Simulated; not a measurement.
# The vacancy V_H in MgH2 (Pbcn) at charge −1, part 2 of 3

One charge state (−1) of a vacancy in MgH2 (Pbcn), run in a cell of 96 host atoms with 1 H taken out.

Plane-wave PAW DFT, PBEsol; relaxation and single points of a defect supercell at fixed charge in a uniform background.

So far: The starting structure; Relaxing the atoms, PBEsol.

### 3. Single point

Level of this step: plane-wave PAW DFT, PBEsol; single point of a charged defect supercell on the structure relaxed with PBEsol.

Defect states can disperse in a cell of this size, so the energy is taken again at a 2×2×2 shifted mesh, on the relaxed structure. This run also reports how far each state near the gap is spread.

The sampling is now a 2×2×2 shifted mesh.

Contents of qm1.point/input.yaml:

```yaml
crystal:
  checkpoint: "../qm1.relax.run"
  host: checkpoint
total_charge: -1
basis:
  ecutwfc: 420
  xc_grid: 2
hamiltonian:
  xc: pbesol
kpoints:
  mp_grid: { grid: [2, 2, 2], shift: [0.5, 0.5, 0.5] }
scf:
  occupations: { method: fermi_dirac, width: 0.01 }
  max_iter: 80
output:
  forces: true
  eigenvalues: true
  charged_corrections:
    epsilon: [4.23, 4.33, 4.34]
    static_epsilon: [11.82, 11.4, 11.83]
    defect_position: [0.635002, 0.446964, 0.53945]
  eigenstates: { localisation: true }
  populations: true
  band_densities: [{ bands: [v1, v1] }, { bands: [c1, c1] }]
  write_density: true
  write_potential: true
  volumetric_format: npy
checkpoint:
  read: "../qm1.relax.run"
  write: "../qm1.point.run"
  compress: false
  write_wavefunctions: false
  write_every: 100000
```

Started as:

```sh
dft run input.yaml --threads 4 --pin off --max-ram 7536MiB --backend cpu --events-out ev --progress --plain --runs-dir out
```

Numbers of over 12 decimals in the logs are rounded to 6 here.

Output:

```text
[...]
crystal.checkpoint: the structure is that of <dir>, a `relax` run, at its step 5: its result, under pbesol at a charge of -1 e; 95 atoms read, 0 with a starting moment; crystal.structure_sha256 for this input is
[...]
Crystal: 95 atoms, lattice volume = 945.341 Å³
Basis set: ecut = 420 eV, 18469 PW (Γ), exchange–correlation on 120×150×144 points (8 copies of the dense FFT grid, shifted against one another)
Bands: 287, of which v1, the nominal top of the filled ones, is band 192 counted from 1 (191 counted from 0)
Symmetry: 1 space group operations
[...]
k-points: 4 of 8 (time reversal used)
[...]
iter 1 solved again at ethr=1.29e-7 eV; its pass at ethr=3.10e-3 eV (dr2=4.96e-4 eV) is discarded
[...]
SCF iter   5: F=-62183.018523 eV  HF=-62183.018523 eV  |F-HF|=2.55e-10  |Δ(HF+E_count)|=   1.64e-8  Δρ=6.29e-7  dr2=3.36e-9  ethr=1.82e-11  ⟨swp⟩=5.0  Hψ=5202  notcnv=0
SCF 1 converged in 5 iterations: F = -62183.018523 eV  dr2 = 3.36e-9
[...]
SCF converged after 5 iterations
Free energy (F): -62183.018523 eV
[...]
Internal energy: -62183.018523 eV  (E = F + TS)
E sigma→0 (E₀):  -62183.018523 eV
Fermi energy:    5.298953 eV
[...]
--- Forces (eV/Å), atoms counted from 1 ---
  atom   1  Mg    -0.01232137    -0.00403541    -0.00204586
  atom   2  Mg    -0.00069022    -0.00471556     0.00004110
  [... 4 atoms left out ...]
  atom   7  H      0.00377088     0.00195374    -0.00430711
  [... 41 atoms left out ...]
  atom  49  Mg     0.01658152    -0.00301828    -0.01396033
  [... 12 atoms left out ...]
  atom  62  Mg    -0.00938192    -0.01537884     0.00739488
  [... 2 atoms left out ...]
  atom  65  H     -0.00506557     0.01547067     0.00923624
  [... 3 atoms left out ...]
  atom  69  H     -0.00136820    -0.00026900     0.00435767
  [... 10 atoms left out ...]
  atom  80  H      0.00408265    -0.01596303    -0.00188391
  [... 2 atoms left out ...]
  atom  83  H      0.00258844    -0.00581668     0.00496784
  [... 2 atoms left out ...]
  atom  86  Mg     0.00467060     0.00419781     0.00851283
  [... 6 atoms left out ...]
  atom  93  H     -0.00048738    -0.00632501    -0.00014588
  [... 1 atom left out ...]
  atom  95  H      0.00580222    -0.00632414    -0.01068124
  max |Σ_I F_I| component: 8.30e-6 eV/Å
[...]
F Makov-Payne    = n/a  (the rows are of the electrons' constant alone; dft place-levels tells what screens the charge)
[...]
--- Band table (eV) ---
[...]
[... further k-points left out ...]
--- Löwdin populations: 95 sites ---
  site symbol       q [e]
     0     Mg      8.5779
     1     Mg      8.5787
  [... 4 atoms left out ...]
     6      H      1.6736
  [... 41 atoms left out ...]
    48     Mg      8.8203
  [... 12 atoms left out ...]
    61     Mg      8.9717
  [... 2 atoms left out ...]
    64      H      1.6651
  [... 3 atoms left out ...]
    68      H      1.6730
  [... 10 atoms left out ...]
    79      H      1.6804
  [... 2 atoms left out ...]
    82      H      1.6701
  [... 2 atoms left out ...]
    85     Mg      8.7639
  [... 6 atoms left out ...]
    92      H      1.6737
  [... 1 atom left out ...]
    94      H      1.6721
  spilling = 0.008485 (of n_electrons = 384.000000)
--- Band densities, each state counted as filled ---
  window                                       electrons  max residual (eV)  cut levels
  bands: [v1, v1]                               2.000000             1.1e-9           0
  bands: [c1, c1]                               2.000000             2.3e-5           0
```

It took 87 s on 4 threads of Arm Neoverse V1, shared host; peak memory 4.7 GiB; 5.6 min of CPU time.

In the SCF lines HF is the Harris–Foulkes energy and dr2 the Hartree energy of the density residual, in eV; the loop may stop once dr2 is under the threshold and the program's other checks hold. Hψ counts applications of the Hamiltonian.

Under PBEsol at a 2×2×2 shifted mesh the largest force component on this structure is 0.02 eV/Å.

From eigenstates.tsv, first k-point; energies on the run's zero. The participation number counts the atoms that a state is spread over, of 95; bands count from 0.

```
spin  band  energy (eV)  occupation  participation  largest share on  share
both   186        1.864        2.00           46.8               H54   0.05
both   187        1.924        2.00           53.7               H92   0.04
both   188        1.966        2.00           48.2               H23   0.05
both   189        2.013        2.00           51.6               H58   0.04
both   190        2.062        2.00           53.2                H7   0.04
both   191        4.513        2.00           11.2              Mg62   0.20
both   192        6.088        0.00           92.3               H88   0.01
both   193        6.274        0.00           93.1               H33   0.01
both   194        6.465        0.00           92.1              Mg49   0.02
both   195        6.564        0.00           91.1               H41   0.02
both   196        6.666        0.00           88.9                H5   0.02
```

Under PBEsol at the first k-point of a 2×2×2 shifted mesh, the highest filled state is spread over 11 of 95 atoms, and the lowest empty one, 1.58 eV above it, is spread over 92 of 95 atoms.

Löwdin populations of the atoms near the centre, and their excess over far atoms of the same element, which can also hold differences between inequivalent host sites (the log counts sites from 0):

```
atom  distance from the centre (Å)  electrons  excess
Mg62                          1.61      8.972   0.394
Mg49                          1.80      8.820   0.243
Mg86                          1.87      8.764   0.186
 H80                          2.51      1.680   0.008
 H83                          2.73      1.670  -0.002
 H69                          2.74      1.673   0.001
 H95                          2.77      1.672   0.000
 H93                          2.78      1.674   0.001
```

Smooth density of the highest filled band in the ac plane at fractional y = 0.447, through the centre, with atoms of Mg and H within 0.45 Å of it.

Values in Å⁻³, 13 rows by 16 columns, each cell a mean:
```
0.00 0.00 0.00 0.00 0.00 0.00 0.00 0.00 0.00 0.00 0.00 0.00 0.00 0.00 0.00 0.00
0.00 0.00 0.00 0.00 0.00 0.00 0.00 0.00 0.00 0.00 0.00 0.00 0.00 0.00 0.00 0.00
0.00 0.00 0.00 0.00 0.00 0.01 0.00 0.00 0.00 0.00 0.00 0.00 0.00 0.01 0.01 0.01
0.00 0.00 0.00 0.00 0.01 0.02 0.01 0.00 0.01 0.01 0.02 0.01 0.00 0.01 0.02 0.01
0.00 0.00 0.00 0.00 0.00 0.00 0.00 0.01 0.04 0.07 0.08 0.06 0.02 0.00 0.00 0.00
0.00 0.00 0.01 0.00 0.00 0.00 0.00 0.02 0.07 0.12 0.14 0.11 0.05 0.01 0.00 0.00
0.00 0.00 0.00 0.00 0.00 0.00 0.00 0.02 0.05 0.10 0.13 0.10 0.05 0.01 0.00 0.00
0.00 0.00 0.00 0.00 0.00 0.00 0.00 0.01 0.02 0.04 0.05 0.03 0.01 0.00 0.00 0.00
0.00 0.00 0.00 0.00 0.00 0.00 0.00 0.00 0.00 0.01 0.01 0.00 0.00 0.00 0.00 0.00
0.00 0.00 0.00 0.00 0.00 0.00 0.00 0.00 0.00 0.00 0.00 0.00 0.00 0.00 0.00 0.00
0.00 0.00 0.00 0.00 0.00 0.00 0.00 0.00 0.00 0.00 0.00 0.00 0.00 0.00 0.00 0.00
0.00 0.00 0.00 0.00 0.00 0.00 0.00 0.00 0.00 0.00 0.00 0.00 0.00 0.00 0.00 0.00
0.00 0.00 0.00 0.00 0.00 0.00 0.00 0.00 0.00 0.00 0.00 0.00 0.00 0.00 0.00 0.00
```
Columns run along a (9.0 Å), rows up along c (9.8 Å). Atoms in or near the plane, at fractional coordinates: Mg at (0.25, 0.38), H at (0.37, 0.21), H at (0.14, 0.04), Mg at (0.25, 0.87), H at (0.37, 0.71), H at (0.13, 0.54), Mg at (0.74, 0.39), H at (0.86, 0.22), H at (0.64, 0.04), Mg at (0.75, 0.88), H at (0.87, 0.72).

Smooth density of the lowest empty band in the ac plane at fractional y = 0.447, through the centre, with atoms of Mg and H within 0.45 Å of it.

Values in units of 1e-3 Å⁻³, 13 rows by 16 columns, each cell a mean:
```
0.9 2.3 3.9 3.2 1.7 1.0 0.5 0.3 0.8 1.7 2.8 2.3 1.4 0.9 0.5 0.4
1.5 2.2 2.9 1.9 1.9 2.7 2.6 1.6 1.2 1.6 1.9 1.3 1.4 2.3 2.6 1.8
0.7 0.4 0.6 1.1 2.0 3.5 2.9 1.4 0.6 0.3 0.4 0.8 1.7 3.2 3.0 1.6
1.7 2.1 2.2 1.9 1.4 1.3 1.3 1.0 1.3 1.7 2.1 2.0 1.5 1.4 1.5 1.3
3.9 4.0 3.3 2.3 1.8 2.3 3.2 3.2 2.8 2.8 2.8 2.5 2.4 2.7 3.4 3.7
2.3 1.7 1.3 1.3 2.0 3.1 3.6 3.2 2.1 1.2 0.9 1.5 2.7 3.7 3.9 3.3
0.7 1.4 2.7 2.5 1.8 1.2 0.9 1.1 1.3 1.6 1.7 1.6 1.8 1.6 1.1 0.7
1.2 2.6 3.9 2.6 1.5 1.2 0.9 0.9 1.6 2.6 2.8 1.5 1.1 1.1 0.9 0.7
0.8 1.0 1.6 1.5 2.1 3.4 2.8 1.4 0.8 1.0 1.2 1.1 2.0 3.2 2.5 1.3
0.6 0.9 1.5 1.9 2.2 2.5 1.6 0.7 0.4 0.6 1.1 1.8 2.3 2.5 1.5 0.6
3.2 3.8 3.5 2.4 1.3 1.3 1.9 2.1 2.5 2.9 2.7 2.1 1.4 1.4 1.7 2.3
3.8 3.6 2.7 1.7 1.9 3.0 3.9 3.9 3.4 2.9 2.1 1.6 2.0 3.0 3.9 4.0
1.1 1.2 1.8 1.6 1.9 2.2 2.1 1.7 1.3 1.1 1.4 1.5 2.2 2.5 2.2 1.6
```
Columns run along a (9.0 Å), rows up along c (9.8 Å). Atoms in or near the plane, at fractional coordinates: Mg at (0.25, 0.38), H at (0.37, 0.21), H at (0.14, 0.04), Mg at (0.25, 0.87), H at (0.37, 0.71), H at (0.13, 0.54), Mg at (0.74, 0.39), H at (0.86, 0.22), H at (0.64, 0.04), Mg at (0.75, 0.88), H at (0.87, 0.72).

Valence density in the ac plane at fractional y = 0.447, through the centre, with atoms of Mg and H within 0.45 Å of it. It is the smooth field of the valence electrons, not physical close to the nuclei.

Values in units of 1e0 e/Å³, 13 rows by 16 columns, each cell a mean:
```
0.0 0.1 0.2 0.4 0.5 0.1 0.1 0.0 0.0 0.1 0.2 0.4 0.6 0.1 0.1 0.0
0.0 0.1 0.1 3.3 6.5 0.4 0.1 0.0 0.0 0.1 0.1 3.5 6.6 0.5 0.1 0.0
0.0 0.1 0.1 0.4 0.7 0.3 0.2 0.1 0.0 0.1 0.1 0.3 0.6 0.3 0.2 0.1
0.1 0.1 0.1 0.1 0.2 0.8 0.8 0.2 0.1 0.1 0.1 0.1 0.2 0.7 1.0 0.2
0.1 0.1 0.1 0.1 0.1 0.3 0.3 0.1 0.1 0.1 0.1 0.1 0.1 0.2 0.3 0.1
0.1 0.5 0.9 0.3 0.1 0.1 0.1 0.1 0.1 0.1 0.2 0.1 0.1 0.1 0.1 0.1
0.1 0.3 0.6 0.3 0.1 0.1 0.1 0.1 0.1 0.1 0.2 0.2 0.2 0.1 0.1 0.0
0.0 0.1 0.1 1.9 3.6 0.3 0.1 0.0 0.0 0.1 0.2 4.1 4.0 0.2 0.1 0.0
0.0 0.1 0.1 1.7 3.3 0.3 0.1 0.0 0.0 0.1 0.1 2.0 1.9 0.2 0.1 0.0
0.0 0.1 0.1 0.1 0.2 0.5 0.5 0.1 0.0 0.1 0.1 0.1 0.2 0.6 0.5 0.1
0.1 0.1 0.1 0.1 0.2 0.7 0.7 0.2 0.1 0.1 0.1 0.1 0.2 0.6 0.6 0.2
0.1 0.2 0.4 0.2 0.1 0.1 0.1 0.1 0.1 0.2 0.4 0.2 0.1 0.1 0.1 0.1
0.1 0.5 1.1 0.3 0.1 0.1 0.1 0.1 0.1 0.5 1.1 0.3 0.1 0.1 0.1 0.1
```
Columns run along a (9.0 Å), rows up along c (9.8 Å). Atoms in or near the plane, at fractional coordinates: Mg at (0.25, 0.38), H at (0.37, 0.21), H at (0.14, 0.04), Mg at (0.25, 0.87), H at (0.37, 0.71), H at (0.13, 0.54), Mg at (0.74, 0.39), H at (0.86, 0.22), H at (0.64, 0.04), Mg at (0.75, 0.88), H at (0.87, 0.72).

(Part 2 of 3 ends here.)

[Logs are printed without paths, hosts, clocks, repeated set-up lines and the standing remarks that a program may print on its own settings, such as how far it seeks lower states.]

[Hosts, paths, dates, database ids (printed as entryN), source tags and the programs' standing remarks are cut or masked in the printed files.]

[A defect's name tells the site on which it was built; relaxed atoms can leave that site.]

[For some hosts the program warned that the k-mesh of the response run may be too coarse for force constants and the static dielectric constant; such warnings are not shown here.]
